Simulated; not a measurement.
**AlCuCl4 (P-42c): V_Cu, q = −1**

Aim: the structure, spin and electronic states of V_Cu in AlCuCl4 (P-42c) with charge −1. The model is a cell of 48 host atoms with 1 Cu taken out.

Method: plane-wave PAW DFT, PBEsol; relaxation and single points of a defect supercell at fixed charge in a uniform background.

Most raw output is cut from this account.

## (1) The starting structure

The cell holds 47 atoms: 8 Al, 7 Cu and 32 Cl. Cell: a = 12.498 Å, b = 12.498 Å, c = 12.498 Å, α = 128.7°, β = 128.7°, γ = 75.6°. It derives from AlCuCl4 (space group P-42c). Nearest the centre at fractional (0.250, 0.750, 0.500): Cl25 at 2.29 Å, Cl45 at 2.29 Å, Cl33 at 2.29 Å, Cl29 at 2.29 Å, Al2 at 3.66 Å, Al6 at 3.66 Å, Al4 at 3.66 Å, Al5 at 3.66 Å. The cell carries charge −1.

The host's dielectric constants go in as inputs: (3.12, 3.12, 3.28) for the electrons alone, (4.27, 4.27, 5.45) with the ions, computed on the host (DFPT, PBEsol).

The cell's shortest repeat is 10.8 Å.

## (2) Relaxation, PBEsol

Each atom starts 0.08 Å or so off its site in a random direction: a symmetric start keeps its symmetry, and would miss off-centre moves and Jahn–Teller distortions. Forces are taken at the zone centre alone. The cell holds 1 electron more than the neutral one, with a uniform background that keeps it neutral on the whole.

Contents of qm1.relax/input.yaml:

```yaml
crystal:
  lattice:
    - [-5.41419251, 5.41419251, 9.87823215]
    - [5.41419251, -5.41419251, 9.87823215]
    - [5.41419251, 5.41419251, -9.87823215]
  atoms:
    - { symbol: Al, position: [0.375, 0.125, 0.25] }
    - { symbol: Al, position: [0.375, 0.625, 0.75] }
    - { symbol: Al, position: [0.875, 0.125, 0.75] }
    - { symbol: Al, position: [0.875, 0.625, 0.25] }
    - { symbol: Al, position: [0.375, 0.125, 0.75] }
    - { symbol: Al, position: [0.375, 0.625, 0.25] }
    - { symbol: Al, position: [0.875, 0.125, 0.25] }
    - { symbol: Al, position: [0.875, 0.625, 0.75] }
[... 36 atom lines left out ...]
    - { symbol: Cl, position: [0.05255876, 0.07026786, 0.74883623] }
    - { symbol: Cl, position: [0.05255876, 0.57026786, 0.24883623] }
    - { symbol: Cl, position: [0.55255876, 0.07026786, 0.24883623] }
    - { symbol: Cl, position: [0.55255876, 0.57026786, 0.74883623] }
  supercell: [1, 1, 1]
  defects: [{ vacancy: 13 }]
total_charge: -1
basis:
  ecutwfc: 420
  xc_grid: 2
hamiltonian:
  xc: pbesol
kpoints:
  mp_grid: { grid: [1, 1, 1] }
scf:
  occupations: { method: fixed }
  max_iter: 100
output:
  forces: true
  charged_corrections: { epsilon: [3.12, 3.12, 3.28], static_epsilon: [4.27, 4.27, 5.45] }
relax:
  f_tol: 0.03
  max_steps: 80
  random_displacement: { amplitude: 0.08, seed: 4621 }
checkpoint:
  write: "../qm1.relax.run"
  compress: false
  write_wavefunctions: true
  write_every: 100000
```

Launch:

```sh
dft run input.yaml --threads 4 --pin off --max-ram 6594MiB --backend cpu --events-out ev --progress --plain --runs-dir out
```

Elapsed: 27 s, on 4 threads of Arm Neoverse V2, shared host; peak memory 1.4 GiB.

Step by step:

| step | energy less that of the first step (eV) | largest force component (eV/Å) |
| --- | --- | --- |
| 1 | 0.0000 | 1.2139 |
| 2 | -0.6406 | 0.6056 |
| 3 | -0.8087 | 0.0214 |
| 4 | -0.8087 | 0.0214 |

The atoms that moved most (Å, from the sites as typed, ahead of the random displacement, the mean shift of all atoms taken out):

| atom | dx | dy | dz | length |
| --- | --- | --- | --- | --- |
| Al4 | -0.087 | 0.022 | 0.036 | 0.097 |
| Cl29 | 0.056 | -0.074 | 0.014 | 0.094 |
| Al2 | 0.087 | -0.014 | 0.030 | 0.093 |
| Cl25 | 0.077 | 0.046 | -0.008 | 0.090 |
| Al6 | 0.019 | 0.082 | -0.029 | 0.089 |
| Cl45 | -0.075 | -0.043 | 0.004 | 0.086 |
| Al5 | -0.012 | -0.080 | -0.022 | 0.084 |
| Cl33 | -0.046 | 0.063 | -0.003 | 0.078 |

The largest force component ends at 0.0214 eV/Å, within the tolerance of 0.03 eV/Å. The energy fell by 0.81 eV, counted from the randomly displaced start.

The atoms nearest to the centre after the run:

| atom | distance (Å) |
| --- | --- |
| Cl45 | 2.354 |
| Cl33 | 2.359 |
| Cl29 | 2.369 |
| Cl25 | 2.387 |
| Al4 | 3.619 |
| Al6 | 3.624 |
| Al5 | 3.639 |
| Al2 | 3.651 |

## (3) Single point on the relaxed structure

This run also reports how far each state near the gap is spread.

Contents of qm1.point/input.yaml:

```yaml
crystal:
  checkpoint: "../qm1.relax.run"
  host: checkpoint
total_charge: -1
basis:
  ecutwfc: 420
  xc_grid: 2
hamiltonian:
  xc: pbesol
kpoints:
  mp_grid: { grid: [1, 1, 1] }
scf:
  occupations: { method: fermi_dirac, width: 0.01 }
  max_iter: 100
output:
  forces: true
  eigenvalues: true
  charged_corrections:
    epsilon: [3.12, 3.12, 3.28]
    static_epsilon: [4.27, 4.27, 5.45]
    defect_position: [0.25, 0.75, 0.5]
  eigenstates: { localisation: true }
  populations: true
  band_densities: [{ bands: [v1, v1] }, { bands: [c1, c1] }]
  write_density: true
  write_potential: true
  volumetric_format: npy
  elf: true
checkpoint:
  read: "../qm1.relax.run"
  write: "../qm1.point.run"
  compress: false
  write_wavefunctions: false
  write_every: 100000
```

The job ended after 6.3 s (4 threads; peak memory 1.3 GiB; 23 s of CPU time).

States next to the filling edge at the first k-point, on the run's own zero (eigenstates.tsv). The participation number counts the atoms that a state is spread over, of 47; bands count from 0.

| spin | band | energy (eV) | occupation | participation | largest share on | share |
| --- | --- | --- | --- | --- | --- | --- |
| both | 185 | 3.125 | 2.00 | 6.6 | Cu13 | 0.26 |
| both | 186 | 3.154 | 2.00 | 6.1 | Cu10 | 0.23 |
| both | 187 | 3.186 | 2.00 | 8.0 | Cu12 | 0.23 |
| both | 188 | 3.194 | 2.00 | 1.9 | Cu12 | 0.72 |
| both | 189 | 3.198 | 2.00 | 1.9 | Cu12 | 0.72 |
| both | 190 | 3.296 | 2.00 | 3.0 | Cu12 | 0.56 |
| both | 191 | 5.994 | 0.00 | 42.8 | Cu14 | 0.04 |
| both | 192 | 7.206 | 0.00 | 22.8 | Cu14 | 0.11 |
| both | 193 | 7.380 | 0.00 | 26.8 | Cu10 | 0.07 |
| both | 194 | 7.437 | 0.00 | 30.7 | Al7 | 0.08 |
| both | 195 | 7.442 | 0.00 | 35.5 | Al1 | 0.06 |

Under PBEsol at the zone centre alone, the highest filled state is spread over 3 of 47 atoms, and the lowest empty one, 2.70 eV above it, is spread over 43 of 47 atoms.

Valence electrons by atom (Löwdin), nearest atoms first, with the excess over far atoms of the same element, which can also hold differences between inequivalent host sites (the log counts sites from 0):

| atom | distance from the centre (Å) | electrons | excess |
| --- | --- | --- | --- |
| Cl45 | 2.35 | 7.314 | 0.024 |
| Cl33 | 2.36 | 7.314 | 0.024 |
| Cl29 | 2.37 | 7.314 | 0.025 |
| Cl25 | 2.39 | 7.314 | 0.025 |
| Al4 | 3.62 | 2.150 | 0.000 |
| Al6 | 3.62 | 2.150 | 0.000 |
| Al5 | 3.64 | 2.150 | -0.001 |
| Al2 | 3.65 | 2.150 | -0.001 |

Smooth density of the highest filled band in the ab plane at fractional z = 0.500, through the centre, with atoms of Cu and Cl within 0.45 Å of it.

Ten steps, logarithmic in the rise over the least value, from '0' (0.00 Å⁻³) to '9' (0.15 Å⁻³), each cell a mean:
```
00001222100000113886101112100000000
00000121100000011244101112210000000
00000122100000000111000101110000000
00000011100000000000000000000000000
00000000000000000000000000000000000
00000000000001000000000000000001121
10000000000012201100000000000000232
00000000000012212210000000000011111
00000000000001101210000000000001111
00000000000000000000000000000000011
30100000000000000000000000000001256
96100001100000000000000111000001259
88510112210000000000000122100000004
24311212221000000000001111000000000
01100110110000000000000111000000000
00000000000000000000000000000000000
00000000000000000000000135300000000
00000000000000111000000137861000000
10000000000000122100000003774101012
10000000000000111000000000232001112
10000000000000111100000000010001101
00000000000000000000000000000000000
00000000000000145400000000000000000
00001221000001248971000000000000000
```
Columns run along a (12.5 Å), rows up along b (12.5 Å). Atoms in or near the plane, at fractional coordinates: Cu at (0.00, 0.50), Cu at (0.50, 0.00), Cu at (0.75, 0.25), Cl at (0.19, 0.95), Cl at (0.70, 0.45), Cl at (0.44, 0.67), Cl at (0.93, 0.18), Cl at (0.43, 0.18), Cl at (0.93, 0.68), Cl at (0.20, 0.45), Cl at (0.70, 0.95).

Smooth density of the lowest empty band in the ab plane at fractional z = 0.500, through the centre, with atoms of Cu and Cl within 0.45 Å of it.

Ten steps, logarithmic in the rise over the least value, from '0' (0.00 × 1e-2 Å⁻³) to '9' (1.38 × 1e-2 Å⁻³), each cell a mean:
```
33203677512456777656636997345665544
43310235520234567777644666335665544
44332101101223456777652343135565555
54443322112222334566654211345555555
55443333222221123455554433444555555
34443333322210122234554444444332223
31333222233210467523444444433213456
62122222233320247740344444443225679
51223222333332025630345555555433577
55543223344443211102345566666655554
77753001344444332223444556666677876
76751564235554433333332223456677875
66753887425555444443202467524556787
88752665314555554444313669951345678
77763354124556555555542468731334456
66665310134556666666666554555443345
56665433344555555666677887788631124
46665544444432223455677886878626763
25665544444312467623556788767648996
14565544444313569950345678888636665
14555544444442357741334456787643442
34444444455555554455543345677654211
33321112345567776777642124566655433
33202564234567775777734663356655443
```
Columns run along a (12.5 Å), rows up along b (12.5 Å). Atoms in or near the plane, at fractional coordinates: Cu at (0.00, 0.50), Cu at (0.50, 0.00), Cu at (0.75, 0.25), Cl at (0.19, 0.95), Cl at (0.70, 0.45), Cl at (0.44, 0.67), Cl at (0.93, 0.18), Cl at (0.43, 0.18), Cl at (0.93, 0.68), Cl at (0.20, 0.45), Cl at (0.70, 0.95).

Electrostatic potential energy in the ab plane at fractional z = 0.500, through the centre, with atoms of Cu and Cl within 0.45 Å of it. With pseudopotentials it is smooth inside the atoms' cores, unlike the true potential.

Ten even steps from '0' (-47 eV) to '9' (9 eV), each cell a mean:
```
99996102699999972003784114799999999
99996100389999997657884000589999999
99999754699999999999998534799999999
99999999999999999999999988999999999
99999999999999999999999999999999999
99999999999999888999999999999998779
89999999999997313699999999999973114
69999999999996100389999999999983001
79999999999998622589999999999997434
89999999999999988899999999999999888
36899999999999999999999999999999863
01588778999999999999998778999999830
01587212689999999999984114799999862
66887200279999999999984000589999997
99999743589999999999998533799999999
99999998999999999999999888899999999
99999999999999999999999863368999999
99999999999998778999999840015888789
89999999999986213799999962004873114
69999999999995100489999997667873001
79999999999998533689999999999997424
99999999999999988899999999999999988
99999999999999974458999999999999999
99998768999999850004898778999999999
```
Columns run along a (12.5 Å; values clipped at the 3rd and 97th percentile), rows up along b (12.5 Å). Atoms in or near the plane, at fractional coordinates: Cu at (0.00, 0.50), Cu at (0.50, 0.00), Cu at (0.75, 0.25), Cl at (0.19, 0.95), Cl at (0.70, 0.45), Cl at (0.44, 0.67), Cl at (0.93, 0.18), Cl at (0.43, 0.18), Cl at (0.93, 0.68), Cl at (0.20, 0.45), Cl at (0.70, 0.95).

## (4) One more run at this charge

The first relaxation is repeated from undisplaced atoms, with a change in its input.

Contents of qm1.try1/input.yaml:

```yaml
crystal:
  lattice:
    - [-5.41419251, 5.41419251, 9.87823215]
    - [5.41419251, -5.41419251, 9.87823215]
    - [5.41419251, 5.41419251, -9.87823215]
  atoms:
    - { symbol: Al, position: [0.375, 0.125, 0.25] }
    - { symbol: Al, position: [0.375, 0.625, 0.75] }
    - { symbol: Al, position: [0.875, 0.125, 0.75] }
[... 1 atom line left out ...]
    - { symbol: Al, position: [0.375, 0.125, 0.75] }
    - { symbol: Al, position: [0.375, 0.625, 0.25] }
    - { symbol: Al, position: [0.875, 0.125, 0.25] }
[... 11 atom lines left out ...]
    - { symbol: Cl, position: [0.55372254, 0.07143163, 0.75116377] }
[... 2 atom lines left out ...]
    - { symbol: Cl, position: [0.32026786, 0.80255876, 0.24883623] }
[... 3 atom lines left out ...]
    - { symbol: Cl, position: [0.32143163, 0.80372254, 0.75116377] }
[... 3 atom lines left out ...]
    - { symbol: Cl, position: [0.19627746, 0.94744124, 0.5177091] }
[... 3 atom lines left out ...]
    - { symbol: Cl, position: [0.42973214, 0.67856837, 0.4822909] }
[... 5 atom lines left out ...]
    - { symbol: Cl, position: [0.92856837, 0.67973214, 0.4822909] }
    - { symbol: Cl, position: [0.19744124, 0.44627746, 0.5177091] }
[... 4 atom lines left out ...]
    - { symbol: Cl, position: [0.05255876, 0.57026786, 0.24883623] }
[... 1 atom line left out ...]
    - { symbol: Cl, position: [0.55255876, 0.57026786, 0.74883623] }
  supercell: [1, 1, 1]
  defects: [{ vacancy: 13 }]
total_charge: -1
basis:
  ecutwfc: 420
  xc_grid: 2
hamiltonian:
  xc: pbesol
kpoints:
  mp_grid: { grid: [1, 1, 1] }
scf:
  occupations: { method: fermi_dirac, width: 0.01 }
  max_iter: 100
output:
  forces: true
  charged_corrections:
    epsilon: [3.12, 3.12, 3.28]
    static_epsilon: [4.27, 4.27, 5.45]
    defect_position: [0.25, 0.75, 0.5]
relax:
  f_tol: 0.03
  max_steps: 40
  escape_saddle: false
```

Elapsed: 38 s, on 4 threads; peak memory 1.4 GiB; 2.4 min of CPU time.

The change under test: symmetric start. Keys that steer the run, such as step limits, occupations and the start, can differ too, as the input shows.

Relaxation path:

| step | energy less that of the first step (eV) | largest force component (eV/Å) |
| --- | --- | --- |
| 1 | 0.0000 | 0.6444 |
| 2 | -0.1452 | 0.2913 |
| 3 | -0.1728 | 0.0715 |
| 4 | -0.1751 | 0.0605 |
| 5 | -0.1764 | 0.0415 |
| 6 | -0.1774 | 0.0084 |

The run keeps the 4 symmetry operations that it works with, so distortions that break them were not tested.

The atoms that moved most (Å):

| atom | dx | dy | dz | length |
| --- | --- | --- | --- | --- |
| Al2 | 0.082 | -0.010 | 0.024 | 0.086 |
| Al6 | 0.010 | 0.082 | -0.024 | 0.086 |
| Al4 | -0.082 | 0.010 | 0.024 | 0.086 |
| Al5 | -0.010 | -0.082 | -0.024 | 0.086 |
| Cl25 | 0.064 | 0.047 | -0.010 | 0.079 |
| Cl45 | -0.064 | -0.047 | -0.010 | 0.079 |
| Cl33 | -0.047 | 0.064 | 0.010 | 0.079 |
| Cl29 | 0.047 | -0.064 | 0.010 | 0.079 |

With the change (symmetric start) the relaxation ends 0.002 eV below the first, level with it.

From the caveats of place-levels on the PBEsol run of this state at the zone centre alone, each cut to its opening words:

- charge −1: how wide its charge is, is not read beside other atoms or cores, and a band state would take no correction
- charge −1: its only k-point is the zone centre, where a defect's energies can be off by tenths of an eV or more
- charge −1: its alignment with the host at atomic sites is doubtful: the mean over the far sites moves by +0.0623 eV from their farther parts to their nearer, more than [...]

The relaxation ends 3.8 meV an atom lower, with a largest force component of 0.0084 eV/Å.

## (5) Outcome

| Property | Result |
| --- | --- |
| charge | −1 |
| total moment | none, the run has no spin polarisation |
| energy gained in the first finished relaxation of this state as set up | 0.81 eV, from the randomly displaced start |
| largest displacement from the ideal sites | 0.10 Å |
| atoms nearest to the centre | Cl 2.35, Cl 2.36, Cl 2.37, Cl 2.39, Al 3.62, Al 3.62, Al 3.64, Al 3.65 Å |
| correction by place-levels, image charge and alignment (PBEsol) | 0.64 eV |
| highest filled state at the first k-point | spread over 3 of 47 atoms |
| lowest empty state at the first k-point | 2.70 eV above it, spread over 43 of 47 atoms |

In words: At charge −1 the cell relaxes by 0.81 eV from its start (a figure that depends in part on that start) in its first finished relaxation; after the last one (PBEsol) atoms stand up to 0.10 Å from the ideal sites; at the first k-point the highest filled state is spread over 3 of 47 atoms and the lowest empty one lies 2.70 eV above it. place-levels (PBEsol) holds charge −1 at 0 μB, and puts (0/−1) at 0.16 eV above the valence top, with a gap of 2.59 eV. The energy fell by 0.809 eV from the randomly displaced start; against the sites as typed, Al4 ends farthest off, by 0.10 Å, once the mean shift is taken out. With the change (symmetric start) the relaxation ends 0.002 eV below the first, level with it. Limits: sampling at the zone centre alone can move energies of charged and open-shell states by tenths of an eV or more in cells of this size; PBEsol makes the gap too small and tends to spread out bound carriers.

[Logs are printed without paths, hosts, clocks, repeated set-up lines and the standing remarks that a program may print on its own settings, such as how far it seeks lower states.]

[Hosts, paths, dates, database ids (printed as entryN), source tags and the programs' standing remarks are cut or masked in the printed files.]

[A defect's name tells the site on which it was built; relaxed atoms can leave that site.]

[For some hosts the program warned that the k-mesh of the response run may be too coarse for force constants and the static dielectric constant; such warnings are not shown here.]
